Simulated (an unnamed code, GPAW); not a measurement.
# Energy-loss spectra of GeI2 (model structure) at finite momentum

What would EELS show for GeI2 (model structure) at finite q? The cell was made here by substitution or stacking, whether or not such a phase is known. The cell is first relaxed with the unnamed code.

Method: DFT, PBE, plane-wave PAW (GPAW data sets), scalar-relativistic, RPA, finite momentum transfer, in GPAW 26.7.0.

Most raw output is cut from this account.

### 1. Starting point

The cell holds 3 atoms: 2 I and 1 Ge. Cell: a = 4.306 Å, b = 4.306 Å, c = 30.816 Å, α = 90.0°, β = 90.0°, γ = 120.0°. All Pb replaced by Ge in a single layer of PbI2. Vacuum lies along c. The height across the vacuum is the one that the program set for its solve, not the one typed.

### 2. Relaxation

Spectra hang on bond lengths, so the cell is first brought to its minimum.

This step: DFT, PBE, plane-wave PAW, default files, scalar-relativistic, relaxation (unnamed code).

The input, input.yaml:

```yaml
crystal:
  lattice:
    - [4.3055051896, -2.9e-09, 0.0]
    - [-2.1527525923, 3.7286768718, 0.0]
    - [0.0, 0.0, 19.712828]
  atoms:
    - { symbol: I, position: [0.3333333333, 0.6666666667, 0.41102439] }
    - { symbol: I, position: [0.6666666667, 0.3333333333, 0.58897561] }
    - { symbol: Ge, position: [0.0, 0.0, 0.5] }
  periodic: [true, true, false]
kpoints:
  mp_grid: { grid: [6, 6, 1] }
scf:
  occupations: { method: fermi_dirac, width: 0.05 }
hamiltonian:
  xc: pbe
output:
  forces: true
  stress: true
  write_density: true
  write_potential: true
  elf: true
  volumetric_format: npy
relax:
  f_tol: 0.02
  max_steps: 50
  cell: {}
```

Run with:

```console
$ dft run input.yaml --threads 1 --pin off --max-ram 4096MiB --backend cpu --events-out ev --progress --plain --runs-dir out
```

Elapsed: 18 s, on 1 thread of Arm Neoverse V2, shared host; peak memory 0.6 GiB.

With the open boundary the program solves in a cell lengthened to 30.8 Å along the normal; volumes below are of that cell.

The steps of the relaxation:

```
step  energy less that of the first step (eV)  largest force component (eV/Å)  volume (Å³)
   1                                   0.0000                          0.0486       494.71
   2                                  -0.0005                          0.0166       494.80
  3*                                  -0.0005                          0.0166       494.80
```

Relaxation steps marked * repeat the geometry before them on a plane-wave basis chosen anew for their cell, so energy and pressure can jump there.

Forces are held to the 12 operations that the run works with; a distortion that breaks them can't arise in this run.

```
cell as run  before  after  change
      a (Å)   4.306  4.306  +0.0 %
      b (Å)   4.306  4.306  +0.0 %
```

The atoms that moved most (Å, along periodic axes as changes of fractional coordinates times the final cell, across vacuum about the mean position):

```
atom     dx     dy      dz  length
  I1  0.000  0.000   0.016   0.016
  I2  0.000  0.000  -0.016   0.016
```

The relaxed structure:

```xyz
3
Lattice="4.3059 0.0000 0.0000 -2.1529 3.7290 0.0000 0.0000 0.0000 30.8158" Properties=species:S:1:pos:R:3
I     0.0000    2.4860    8.1189
I     2.1529    1.2430   11.5939
Ge    0.0000    0.0000    9.8564
```

### 3. Ground state

The self-consistent density comes first; it also tells whether there is a gap, which decides the occupations and the need for a Drude term.

This step: DFT, PBE, plane-wave PAW (GPAW data sets), scalar-relativistic, ground state (GPAW 26.7.0).

The cell differs from the one that the last finished run ended in (c 30.816 → 19.713 Å).

The input, gs.py:

```python
from ase import Atoms
from ase.dft.bandgap import bandgap
from gpaw import GPAW, PW, FermiDirac

atoms = Atoms(['I', 'I', 'Ge'],
              cell=[[4.305876793831, -0.000000002893, 0.000000000000],
                    [-2.152938394410, 3.728998690470, 0.000000000000],
                    [0.000000000000, 0.000000000000, 19.712828000000]],
              scaled_positions=[[0.333333333333, 0.666666666667, 0.411860737400],
                                [0.666666666667, 0.333333333333, 0.588139262600],
                                [1.000000000000, 0.000000000000, 0.500000000000]],
              pbc=[True, True, False])
atoms.calc = GPAW(mode=PW(450), xc='PBE', kpts={'size': (6, 6, 1), 'gamma': True},
                  occupations=FermiDirac(0.05), maxiter=150, txt='gs.txt')
print('energy (eV)', atoms.get_potential_energy())
print('Fermi level (eV)', atoms.calc.get_fermi_level())
print('valence electrons', atoms.calc.get_number_of_electrons())
print('gap (eV)', bandgap(atoms.calc, output=None)[0])
print('direct gap (eV)', bandgap(atoms.calc, direct=True, output=None)[0])
atoms.calc.write('gs.gpw')
```

Run with:

```console
$ OMP_NUM_THREADS=1 python gs.py
```

Numbers from this step:

| Property | Result |
| --- | --- |
| energy | -8.552 eV |
| Fermi energy | -1.836 eV |
| gap on the k-mesh | 2.127 eV |
| direct gap on the mesh | 2.570 eV |
| electrons | 18 |

There is a gap, 2.13 eV on this mesh (points off the mesh can give less).

### 4. Bands for the response

The response needs many more empty bands than the density does.

This step: DFT, PBE, plane-wave PAW (GPAW data sets), scalar-relativistic, bands at fixed density (GPAW 26.7.0).

The input, nscf.py:

```python
from ase.dft.bandgap import bandgap
from gpaw import GPAW, FermiDirac

calc = GPAW('gs.gpw').fixed_density(kpts={'size': (18, 18, 1), 'gamma': True}, nbands=61, convergence={'bands': 55},
                                    occupations=FermiDirac(0.001), txt='nscf.txt')
print('gap (eV)', bandgap(calc, output=None)[0])
print('direct gap (eV)', bandgap(calc, direct=True, output=None)[0])
print('top band over the Fermi level (eV)', min(calc.get_eigenvalues(kpt=k)[54] for k in range(len(calc.get_ibz_k_points()))) - calc.get_fermi_level())
calc.write('full.gpw', mode='all')
```

Run with:

```console
$ OMP_NUM_THREADS=1 python nscf.py
```

This step gave:

| Item | Value |
| --- | --- |
| gap on the k-mesh | 2.096 eV |
| direct gap on the mesh | 2.552 eV |

### 5. Loss at finite momentum

The inverse dielectric function at finite momentum is what electrons and inelastic X-rays measure.

This step: DFT, PBE, plane-wave PAW (GPAW data sets), scalar-relativistic, RPA, finite momentum transfer (GPAW 26.7.0).

The input, eels.py:

```python
import numpy as np
from gpaw.response.df import DielectricFunction

df = DielectricFunction('full.gpw', frequencies={'type': 'nonlinear', 'domega0': 0.03, 'omega2': 8},
                        ecut=80,
                        eta=0.15,
                        nbands=55,
                        truncation='2D',
                        txt='df.txt')
for i, q_c in enumerate([[0.0555555556, 0.0555555556, 0.0000000000], [0.1111111111, 0.1111111111, 0.0000000000], [0.2222222222, 0.2222222222, 0.0000000000], [0.3333333333, 0.3333333333, 0.0000000000], [0.5000000000, 0.5000000000, 0.0000000000]]):
    df.get_eels_spectrum(xc='RPA', q_c=np.array(q_c), filename=f'eels_{i}.csv')
```

Run with:

```console
$ OMP_NUM_THREADS=1 python eels.py
```

Read-outs, printed or worked out from the files:

| Item | Value |
| --- | --- |
| centre of weight of the strongest loss peak in the window | 6.189 eV |

The loss function −Im 1/ε(q,E) has structure finer than the step of the table below, so its rows give means over 1 eV, whole bins alone (the curve runs from 0 to 16.3 eV). Peaks (eV: height): q = 0.16 Å⁻¹ 6.2: 1.79, 12.2: 0.880; q = 0.32 Å⁻¹ 6.3: 0.823, 13.0: 0.673; q = 0.65 Å⁻¹ 6.9: 0.271, 15.2: 0.366; q = 0.97 Å⁻¹ 13.2: 0.249; q = 1.46 Å⁻¹ 5.2: 0.0597, 16.0: 0.204.

The momentum lies along (0.50, 0.87, 0.00); shown as far as the bands summed reach, 16 eV; for a sheet the height is as the program scales it. The loss function −Im 1/ε(q,E) by energy loss; means over each step:

```
energy loss (eV)  q = 0.16 Å⁻¹  q = 0.32 Å⁻¹  q = 0.65 Å⁻¹  q = 0.97 Å⁻¹  q = 1.46 Å⁻¹
               1       0.00383       0.00193        9.9e-4        5.9e-4        3.8e-4
               2        0.0112       0.00527       0.00247       0.00144        9.6e-4
               3        0.0594        0.0230       0.00889       0.00504       0.00442
               4         0.156        0.0612        0.0347        0.0214        0.0191
               5         0.291         0.121        0.0714        0.0486        0.0447
               6          1.20         0.521         0.192        0.0606        0.0244
               7         0.622         0.471         0.246         0.111        0.0244
               8         0.506         0.304         0.177         0.130        0.0583
               9         0.641         0.314         0.177         0.138        0.0610
              10         0.703         0.414         0.222         0.145        0.0702
              11         0.732         0.484         0.254         0.157        0.0803
              12         0.770         0.500         0.264         0.206         0.122
              13         0.742         0.644         0.322         0.245         0.160
              14         0.521         0.600         0.334         0.233         0.157
              15         0.343         0.462         0.356         0.213         0.159
```

### 6. Summary of results

```json
{
 "centre of weight of the strongest loss peak in the window (loss at finite momentum, q = 0.16 per Å)": "6.19 eV"
}
```

What this shows: At q = 0.16 Å⁻¹ the loss function has distinct maxima near 6.2 eV, 10.6 eV and 12.2 eV. Heights and fine structure depend on the k-mesh and the broadening typed. Spin-orbit coupling is left out although heavy atoms are present. The window ends at 16 eV, and stronger loss can lie above it. Excitons are missing, and the PBE gap sets the onset of loss too low as a rule.

[Machine, clock and banner lines and Python warnings are left out of the logs.]

[Logs are printed without paths, hosts, clocks, repeated set-up lines and the standing remarks that a program may print on its own settings, such as how far it seeks lower states.]

[Hosts, paths, dates, database ids (printed as entryN), source tags and the programs' standing remarks are cut or masked in the printed files.]
